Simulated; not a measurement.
# V_O-C_P (+1) in a 48-atom cell of YPO4 (I4_1/amd), part 2 of 2

Aim: the structure, spin and electronic states of V_O-C_P in YPO4 (I4_1/amd) with charge +1. The model is a cell of 48 host atoms with 1 site emptied and C put on another atom's site.

Plane-wave PAW DFT, PBEsol; relaxation and single points of a defect supercell at fixed charge in a uniform background.

So far: Starting point; Relaxing the atoms, PBEsol.

## (2) Relaxing the atoms, PBEsol (continued)

Level of this step: plane-wave PAW DFT, PBEsol; relaxation of all atoms of a defect supercell at fixed charge in a uniform background.

Step by step:

```tsv
step	energy less that of the first step (eV)	largest force component (eV/Å)
1	0.0000	4.2534
2	-2.3899	3.1036
3	-3.3705	1.6196
4	-3.5131	1.9309
5	-3.6008	0.2355
6	-3.6091	0.0677
7	-3.6097	0.0314
8	-3.6098	0.0091
```

The atoms that moved most (Å, from the sites as typed, ahead of the random displacement, the mean shift of all atoms taken out):

```tsv
atom	dx	dy	dz	length
C12	-0.181	0.000	0.091	0.203
O43	-0.058	0.097	-0.142	0.182
O36	-0.058	-0.097	-0.142	0.181
O27	0.081	0.000	0.104	0.132
Y3	0.088	0.000	0.000	0.088
O33	-0.006	0.000	0.077	0.077
O30	0.041	0.023	0.016	0.050
O20	0.041	-0.023	0.015	0.050
```

The largest force component ends at 0.0091 eV/Å, within the tolerance of 0.02 eV/Å. The energy fell by 3.61 eV, counted from the randomly displaced start.

Neighbours of the ideal centre at the end:

```tsv
atom	distance (Å)
C12	0.966
O27	1.776
O36	1.832
O43	1.832
Y7	2.592
O20	3.023
O30	3.024
Y3	3.105
```

## (3) Levels and charges at this geometry

This run also reports how far each state near the gap is spread, and the spin density at the nuclei.

File qp1_M2.point/input.yaml:

```yaml
crystal:
  checkpoint: "../qp1_M2.relax.run"
  host: checkpoint
total_charge: 1
basis:
  ecutwfc: 420
  xc_grid: 2
hamiltonian:
  xc: pbesol
kpoints:
  mp_grid: { grid: [1, 1, 1] }
magnetization:
  spin_polarized: true
  initial_magnetization: 2
  spin_locking: { lock_magnetization: hard }
scf:
  occupations: { method: fixed }
  max_iter: 60
output:
  forces: true
  eigenvalues: true
  charged_corrections:
    epsilon: [3.21, 3.21, 3.63]
    static_epsilon: [8.66, 8.66, 9.87]
    defect_position: [0.791602, 0.378926, 0.208398]
  eigenstates: { localisation: true }
  populations: true
  efg: {}
checkpoint:
  read: "../qp1_M2.relax.run"
  write: "../qp1_M2.point.run"
  compress: false
  write_wavefunctions: false
  write_every: 100000
```

The run is started by

```sh
> dft run input.yaml --threads 2 --pin off --max-ram 3768MiB --backend cpu --events-out ev --progress --plain --runs-dir out
```

Numbers of over 12 decimals in the logs are rounded to 6 here.

The program printed:

```text
[...]
crystal.checkpoint: the structure is that of <dir>, a `relax` run, at its step 8: its result, under pbesol at a charge of 1 e; 47 atoms read, 0 with a starting moment; crystal.structure_sha256 for this input is
Y: output.efg is read without spin–orbit coupling, which moves field gradients at and beside such atoms by some per cent and up to a factor of two; PAW files take it under magnetization.noncollinear and magnetization.spin_orbit
[...]
Crystal: 47 atoms, lattice volume = 570.072 Å³
Basis set: ecut = 420 eV, 11153 PW (Γ), exchange–correlation on 128×128×144 points (8 copies of the dense FFT grid, shifted against one another)
Bands: 204, of which v1, the nominal top of the filled ones, is band 156 counted from 1 (155 counted from 0)
Symmetry: 1 space group operations
[...]
k-points: 1
[...]
Stability of the state it starts from, as read at its close in the collinear treatment: not read negative (Ritz values of 1 − χ₀K, real part plus size of imaginary part, from 0.92 to 1.1, by its mixing steps under no symmetry); [...]
Starting moments: Σ|m| = 2 μB on 47 of 47 sites; this step starts from the density that it was given
[...]
SCF iter   1: F=—  HF=-53242.152484 eV  |F-HF|=—  |Δ(HF+E_count)|=         —  Δρ=1.46e-6 (↑1.01e-6 ↓1.46e-6)  dr2=2.07e-8  dr2_m=1.39e-9  M=2.000 μB ∫|m|=2.070 μB  β_m=0.30  ethr=2.10e-11  ⟨swp⟩=3.5  Hψ=995  notcnv=0
[...]
SCF iter   2: F=-53242.152484 eV  HF=-53242.152484 eV  |F-HF|=2.30e-9  |Δ(HF+E_count)|=  2.40e-10  Δρ=7.41e-7 (↑6.29e-7 ↓7.41e-7)  dr2=6.43e-9  dr2_m=3.65e-10  M=2.000 μB ∫|m|=2.070 μB  ethr=6.63e-12  ⟨swp⟩=3.0  Hψ=881  notcnv=0
SCF 1 converged in 2 iterations: F = -53242.152484 eV  dr2 = 6.43e-9
[...]
SCF converged after 2 iterations
[...]
Magnetization: 2.0000 μB (157.0000 up, 155.0000 down)
Absolute magnetization: 2.0704 μB (∫|ρ↑−ρ↓|, with the PAW one-centre terms)
[...]
Per-site moments (μB) at R_I (Å): [(0.00408276, 0.936997), (0.00129876, 0.946432), (0.015270, 0.919492), [... 44 left out ...]
Free energy (F): -53242.152484 eV
[...]
Internal energy: -53242.152484 eV  (E = F + TS)
E sigma→0 (E₀):  -53242.152484 eV
Fermi energy:    8.055016 (↑ 9.600883, ↓ 6.227436) eV
[...]
--- Forces (eV/Å), atoms counted from 1 ---
  atom   1  Y     -0.00342950    -0.00024265    -0.00162111
  atom   2  Y      0.00048280     0.00021912    -0.00010346
  atom   3  Y      0.00303169     0.00020819    -0.00311907
  [... 3 atoms left out ...]
  atom   7  Y     -0.00293673     0.00021118     0.00857077
  [... 4 atoms left out ...]
  atom  12  C      0.00402706    -0.00004515    -0.00910260
  [... 6 atoms left out ...]
  atom  19  O      0.00078525    -0.00185705    -0.00028992
  atom  20  O      0.00067271     0.00199543     0.00022295
  [... 6 atoms left out ...]
  atom  27  O     -0.00207887    -0.00071415    -0.00299606
  [... 2 atoms left out ...]
  atom  30  O      0.00081308    -0.00279976    -0.00008137
  atom  31  O      0.00105231     0.00185040     0.00055073
  [... 4 atoms left out ...]
  atom  36  O      0.00248839    -0.00329230     0.00275860
  [... 6 atoms left out ...]
  atom  43  O      0.00284388     0.00274318     0.00227125
  [... 4 atoms left out ...]
  max |Σ_I F_I| component: 3.42e-5 eV/Å
--- PAW observables at the nuclei: V_zz in 10²¹ V/m², potentials from the cell's mean, atoms counted from 1 ---
  [... 4 lines on atoms farther from the defect left out ...]
  atom   3  Y  V_zz =   +10.172443   η = 0.6774   by run symmetry: allowed
            electrostatic potential = -5713.814799 V   contact ρ = 443145.303258 e/Å³   contact ρ_s (e/Å³): all electrons +0.774110, valence +0.773499
  [... 6 lines on atoms farther from the defect left out ...]
  atom   7  Y  V_zz =    +6.309086   η = 0.2588   by run symmetry: allowed
[...]
atom  12  C  V_zz =    -1.521112   η = 0.1647   by run symmetry: allowed
[...]
atom  19  O  V_zz =    +8.465568   η = 0.0976   by run symmetry: allowed
[...]
atom  20  O  V_zz =    +8.314371   η = 0.1190   by run symmetry: allowed
[...]
atom  27  O  V_zz =   +10.237932   η = 0.4379   by run symmetry: allowed
[...]
atom  30  O  V_zz =    +8.314578   η = 0.1190   by run symmetry: allowed
[...]
atom  31  O  V_zz =    +8.465654   η = 0.0976   by run symmetry: allowed
[...]
atom  36  O  V_zz =   +10.413323   η = 0.7024   by run symmetry: allowed
[...]
atom  43  O  V_zz =   +10.414402   η = 0.7021   by run symmetry: allowed
[...]
F Makov-Payne    = n/a  (the rows are of the electrons' constant alone; dft place-levels tells what screens the charge)
[...]
--- Band table (eV) ---
[...]
--- Löwdin populations: 47 sites ---
  site symbol       q [e]    m [muB]
     0      Y      9.7781     0.0151
     1      Y      9.7701     0.0072
     2      Y      9.7859     0.1091
  [... 3 atoms left out ...]
     6      Y      9.7890     0.1236
  [... 4 atoms left out ...]
    11      C      3.4831     0.3679
  [... 6 atoms left out ...]
    18      O      6.7138     0.0068
    19      O      6.7123     0.0176
  [... 6 atoms left out ...]
    26      O      6.3785     0.3111
  [... 2 atoms left out ...]
    29      O      6.7123     0.0176
    30      O      6.7138     0.0068
  [... 4 atoms left out ...]
    35      O      6.3930     0.3021
  [... 6 atoms left out ...]
    42      O      6.3931     0.3020
  [... 4 atoms left out ...]
  spilling = 0.010539 (of n_electrons = 312.000000)
```

Elapsed: 18 s, on 2 threads of Arm Neoverse V2, shared host; peak memory 0.99 GiB.

From eigenstates.tsv, first k-point; energies on the run's zero. The participation number counts the atoms that a state is spread over, of 47; bands count from 0.

```tsv
spin	band	energy (eV)	occupation	participation	largest share on	share
down	149	5.836	1.00	29.8	O26	0.05
down	150	5.880	1.00	21.1	O25	0.09
down	151	5.933	1.00	11.7	O32	0.12
down	152	5.939	1.00	13.1	O36	0.13
down	153	5.961	1.00	11.2	O24	0.12
down	154	6.227	1.00	22.9	O36	0.09
down	155	6.509	0.00	7.5	O27	0.22
down	156	10.677	0.00	7.0	C12	0.31
down	157	12.250	0.00	15.8	Y3	0.15
down	158	12.359	0.00	8.3	Y7	0.28
down	159	12.502	0.00	7.3	Y3	0.33
up	151	5.858	1.00	19.7	O36	0.09
up	152	5.868	1.00	13.1	O46	0.17
up	153	5.879	1.00	10.7	O34	0.11
up	154	5.906	1.00	10.4	O24	0.12
up	155	6.287	1.00	30.5	O33	0.04
up	156	9.601	1.00	5.7	C12	0.36
up	157	11.706	0.00	8.4	Y3	0.24
up	158	12.293	0.00	8.3	Y7	0.27
up	159	12.459	0.00	8.7	Y3	0.29
up	160	12.487	0.00	25.9	Y7	0.14
up	161	12.554	0.00	11.7	Y1	0.23
```

Under PBEsol at the zone centre alone, the highest filled state is spin up, spread over 6 of 47 atoms, and the lowest empty one, 3.09 eV below it, is spin down, spread over 7 of 47 atoms.

Valence electrons by atom (Löwdin), nearest atoms first, with the excess over far atoms of the same element, which can also hold differences between inequivalent host sites (the log counts sites from 0):

```tsv
atom	distance from the centre (Å)	electrons	excess
C12	0.97	3.483	-
O27	1.78	6.378	-0.331
O36	1.83	6.393	-0.317
O43	1.83	6.393	-0.317
Y7	2.59	9.789	0.007
O20	3.02	6.712	0.003
O30	3.02	6.712	0.003
Y3	3.11	9.786	0.004
```

The largest moments in the atoms' spheres: O27 0.20, O36 0.19, O43 0.19, C12 0.12, Y7 0.02, O32 0.02 μB.

Contact couplings A = (2/3) μ0 ge μB gN μN ρs / (2S h), for each element's most abundant magnetic isotope:

```tsv
atom	isotope	distance from the centre (Å)	contact spin density (e/Å³)	A (MHz)
C12	13C	0.97	0.899	74.9
O36	17O	1.83	0.547	-24.6
O43	17O	1.83	0.547	-24.6
O27	17O	1.78	0.513	-23.1
Y3	89Y	3.11	0.774	-12.6
P10	31P	5.55	0.0660	8.9
P14	31P	4.54	0.0619	8.3
Y1	89Y	4.20	0.400	-6.5
O33	17O	3.40	0.0986	-4.4
O21	17O	5.54	0.0870	-3.9
```

## (4) A variation

The first relaxation is repeated from another random start, with a change in its input.

File qp1_M2.try0/input.yaml:

```yaml
crystal:
  lattice:
    - [0.0, 6.89167327, 6.00136869]
    - [6.89167327, 0.0, 6.00136869]
    - [6.89167327, 6.89167327, 0.0]
  atoms:
    - { symbol: "Y", position: [0.0, 0.0, 0.0] }
    - { symbol: "Y", position: [0.25, 0.25, 0.25] }
    - { symbol: "Y", position: [0.5, 0.5, 0.5] }
    - { symbol: "Y", position: [0.75, 0.75, 0.75] }
    - { symbol: "Y", position: [0.125, 0.625, 0.875] }
    - { symbol: "Y", position: [0.375, 0.875, 0.125] }
    - { symbol: "Y", position: [0.625, 0.125, 0.375] }
    - { symbol: "Y", position: [0.875, 0.375, 0.625] }
    - { symbol: P, position: [0.125, 0.625, 0.375] }
    - { symbol: P, position: [0.375, 0.875, 0.625] }
    - { symbol: P, position: [0.625, 0.125, 0.875] }
    - { symbol: P, position: [0.875, 0.375, 0.125] }
    - { symbol: P, position: [0.0, 0.0, 0.5] }
    - { symbol: P, position: [0.25, 0.25, 0.75] }
    - { symbol: P, position: [0.5, 0.5, 0.0] }
    - { symbol: P, position: [0.75, 0.75, 0.25] }
    - { symbol: O, position: [0.0816684, 0.25708385, 0.74291615] }
    - { symbol: O, position: [0.3316684, 0.50708385, 0.99291615] }
    - { symbol: O, position: [0.5816684, 0.75708385, 0.24291615] }
    - { symbol: O, position: [0.8316684, 0.00708385, 0.49291615] }
    - { symbol: O, position: [0.2066684, 0.88208385, 0.7933316] }
    - { symbol: O, position: [0.4566684, 0.13208385, 0.0433316] }
    - { symbol: O, position: [0.7066684, 0.38208385, 0.2933316] }
    - { symbol: O, position: [0.9566684, 0.63208385, 0.5433316] }
    - { symbol: O, position: [0.13208385, 0.4566684, 0.36791615] }
    - { symbol: O, position: [0.38208385, 0.7066684, 0.61791615] }
    - { symbol: O, position: [0.63208385, 0.9566684, 0.86791615] }
    - { symbol: O, position: [0.88208385, 0.2066684, 0.11791615] }
    - { symbol: O, position: [0.00708385, 0.8316684, 0.6683316] }
    - { symbol: O, position: [0.25708385, 0.0816684, 0.9183316] }
    - { symbol: O, position: [0.50708385, 0.3316684, 0.1683316] }
    - { symbol: O, position: [0.75708385, 0.5816684, 0.4183316] }
    - { symbol: O, position: [0.1683316, 0.99291615, 0.3316684] }
    - { symbol: O, position: [0.4183316, 0.24291615, 0.5816684] }
    - { symbol: O, position: [0.6683316, 0.49291615, 0.8316684] }
    - { symbol: O, position: [0.9183316, 0.74291615, 0.0816684] }
    - { symbol: O, position: [0.0433316, 0.36791615, 0.13208385] }
    - { symbol: O, position: [0.2933316, 0.61791615, 0.38208385] }
    - { symbol: O, position: [0.5433316, 0.86791615, 0.63208385] }
    - { symbol: O, position: [0.7933316, 0.11791615, 0.88208385] }
    - { symbol: O, position: [0.11791615, 0.7933316, 0.2066684] }
    - { symbol: O, position: [0.36791615, 0.0433316, 0.4566684] }
    - { symbol: O, position: [0.61791615, 0.2933316, 0.7066684] }
    - { symbol: O, position: [0.86791615, 0.5433316, 0.9566684] }
    - { symbol: O, position: [0.24291615, 0.4183316, 0.75708385] }
    - { symbol: O, position: [0.49291615, 0.6683316, 0.00708385] }
    - { symbol: O, position: [0.74291615, 0.9183316, 0.25708385] }
    - { symbol: O, position: [0.99291615, 0.1683316, 0.50708385] }
  supercell: [1, 1, 1]
  defects: [{ vacancy: 22 }, { substitution: { at: 11, symbol: C } }]
total_charge: 1
basis:
  ecutwfc: 420
  xc_grid: 2
hamiltonian:
  xc: pbesol
kpoints:
  mp_grid: { grid: [1, 1, 1] }
magnetization:
  spin_polarized: true
  initial_magnetization: 2
  spin_locking: { lock_magnetization: hard }
scf:
  occupations: { method: fixed }
  max_iter: 60
output:
  forces: true
  charged_corrections:
    epsilon: [3.21, 3.21, 3.63]
    static_epsilon: [8.66, 8.66, 9.87]
    defect_position: [0.791602, 0.378926, 0.208398]
relax:
  f_tol: 0.1
  max_steps: 40
  random_displacement: { amplitude: 0.05, seed: 9503 }
```

The program printed:

```text
[...]
Crystal: 47 atoms, lattice volume = 570.072 Å³
Basis set: ecut = 420 eV, 11153 PW (Γ), exchange–correlation on 128×128×144 points (8 copies of the dense FFT grid, shifted against one another)
Bands: 204, of which v1, the nominal top of the filled ones, is band 156 counted from 1 (155 counted from 0)
Symmetry: 1 space group operations
k-points: 1
[...]
Starting moments: Σ|m| = 2 μB on 47 of 47 sites
[...]
SCF iter   1: F=—  HF=-53258.673049 eV  |F-HF|=—  |Δ(HF+E_count)|=         —  Δρ=5.08e-2 (↑4.37e-2 ↓5.08e-2)  dr2=7.08e1  dr2_m=6.92e-1  M=2.000 μB ∫|m|=2.065 μB  β_m=0.30  ethr=3.10e-3  ⟨swp⟩=6.0  Hψ=1242  notcnv=0  defer=84
[...]
SCF iter  12: F=-53238.588011 eV  HF=-53238.588015 eV  |F-HF|=4.12e-6  |Δ(HF+E_count)|=   3.95e-5  Δρ=3.97e-5 (↑2.78e-5 ↓3.97e-5)  dr2=2.34e-5  dr2_m=9.18e-7  M=2.000 μB ∫|m|=2.130 μB  ethr=1.83e-8  ⟨swp⟩=3.5  Hψ=921  notcnv=0
SCF 1 converged in 12 iterations: F = -53238.588011 eV  dr2 = 2.34e-5
[...]
relax step   1: F+E_penalty+E_count = -53238.58801095 eV  Δ(F+E_penalty+E_count) = +0.000e0 eV  max|allowed force component| = 4.973e0 eV/Å  Δτ_max = 0.0000 Å  (12 SCF iters, dr2 threshold 1.00e-4 eV, accepted)
[...]
relax step   2: F+E_penalty+E_count = -53240.98618438 eV  Δ(F+E_penalty+E_count) = -2.398e0 eV  max|allowed force component| = 3.228e0 eV/Å  Δτ_max = 0.1621 Å  (10 SCF iters, dr2 threshold 1.00e-4 eV, accepted)
[...]
[... 4 atoms left out ...]
  atom  12  C     -0.03611610    -0.00488934     0.00880863
  [... 6 atoms left out ...]
  atom  19  O      0.00398875    -0.00737203    -0.00253694
  atom  20  O      0.00236296     0.01030755     0.00641969
  [... 6 atoms left out ...]
  atom  27  O      0.02033471     0.00163719    -0.00244442
  [... 2 atoms left out ...]
  atom  30  O      0.00112841    -0.00601664     0.00236378
  atom  31  O      0.00434197     0.01008851    -0.00512500
  [... 4 atoms left out ...]
  atom  36  O      0.00409491    -0.04524490     0.00023197
  [... 6 atoms left out ...]
  atom  43  O      0.00274036     0.04763464    -0.00531098
  [... 4 atoms left out ...]
  max |Σ_I F_I| component: 3.01e-5 eV/Å
[...]
--- Band table (eV) ---
[...]
--- Relaxed structure (6 steps of the walk, 6 accepted, 0 SCFs on fresh bases) ---
  F+E_penalty+E_count = -53242.15205687 eV   max|allowed force component| = 4.763e-2 eV/Å
  atoms:
    - { symbol: Y, position: [0.004107, 0.000603, -0.004175] }
    - { symbol: Y, position: [0.247134, 0.249839, 0.252837] }
    - { symbol: Y, position: [0.493589, 0.506864, 0.506332] }
[...]
- { symbol: Y, position: [0.629963, 0.123890, 0.369921] }
[...]
- { symbol: C, position: [0.895373, 0.370115, 0.104553] }
[...]
- { symbol: O, position: [0.584272, 0.751786, 0.241292] }
    - { symbol: O, position: [0.828268, 0.013815, 0.492672] }
[...]
- { symbol: O, position: [0.885309, 0.221784, 0.114521] }
    [... 2 atoms left out ...]
    - { symbol: O, position: [0.507197, 0.334869, 0.171608] }
    - { symbol: O, position: [0.758662, 0.577435, 0.415602] }
    [... 4 atoms left out ...]
    - { symbol: O, position: [0.028646, 0.359316, 0.132812] }
    [... 6 atoms left out ...]
    - { symbol: O, position: [0.867163, 0.520931, 0.971274] }
    [... 4 atoms left out ...]
[key lines of the parts left out:]
SCF converged after 10 iterations
Magnetization: 2.0000 μB (157.0000 up, 155.0000 down)
Free energy (F): -53242.152057 eV
Fermi energy:    8.043475 (↑ 9.571484, ↓ 6.227730) eV
```

The job ended after 78 s (2 threads; peak memory 1 GiB).

What was changed: loose forces. The energy moves by 0.4 meV alone, so this change doesn't matter here.

From the caveats of place-levels on the PBEsol run of this state at the zone centre alone, each cut to its opening words:

- charge +1 (2 μB): how wide its charge is, is not read beside other atoms or cores, and a band state would take no correction
- charge +1 (2 μB): its only k-point is the zone centre, where a defect's energies can be off by tenths of an eV or more
- charge +1 (2 μB): its moments are held at its close (magnetization.spin_locking), by a field of 1.546 eV a Bohr magneton, and its energy and levels are of the state that this [...]
- charge +1 (2 μB): flagged: stability check not made

## (5) Summary of results

```json
{"charge": "+1", "total moment": "2.00 μB, locked in the input", "energy over the lowest state of this charge, uncorrected": "4.24 eV", "energy gained in the first finished relaxation of this state as set up": "3.61 eV, from the randomly displaced start", "largest displacement from the ideal sites": "0.20 Å", "atoms nearest to the centre": "C 0.97, O 1.78, O 1.83, O 1.83, Y 2.59, O 3.02, O 3.02 Å", "correction by place-levels, image charge and alignment (PBEsol)": "-0.16 eV", "highest filled state at the first k-point": "spin up, spread over 6 of 47 atoms", "lowest empty state at the first k-point": "3.09 eV below it, spin down, spread over 7 of 47 atoms", "largest contact hyperfine coupling": "75 MHz (13C, C12)"}
```

What this shows: At charge +1 the cell relaxes by 3.61 eV from its start (a figure that depends in part on that start) in its first finished relaxation; after the last one (PBEsol) atoms stand up to 0.20 Å from the ideal sites; at the first k-point the highest filled state is spread over 6 of 47 atoms and the lowest empty one lies 3.09 eV below it. place-levels (PBEsol) holds charge +1 at 0 μB (lowest) and 2 μB (4.17 eV over the lowest), and puts (+2/+1) at 0.00 eV (with band filling) and (+1/0) at 4.12 eV above the valence top, with a gap of 6.08 eV. Another run of this charge, with another spin or start, lies 4.24 eV lower under PBEsol at the zone centre alone, so this is not the ground state. The energy fell by 3.610 eV from the randomly displaced start; against the sites as typed, C12 ends farthest off, by 0.20 Å, once the mean shift is taken out. Keep in mind: sampling at the zone centre alone can move energies of charged and open-shell states by tenths of an eV or more in cells of this size; PBEsol makes the gap too small and tends to spread out bound carriers.

[Logs are printed without paths, hosts, clocks, repeated set-up lines and the standing remarks that a program may print on its own settings, such as how far it seeks lower states.]

[Hosts, paths, dates, database ids (printed as entryN), source tags and the programs' standing remarks are cut or masked in the printed files.]

[A defect's name tells the site on which it was built; relaxed atoms can leave that site.]

[For some hosts the program warned that the k-mesh of the response run may be too coarse for force constants and the static dielectric constant; such warnings are not shown here.]
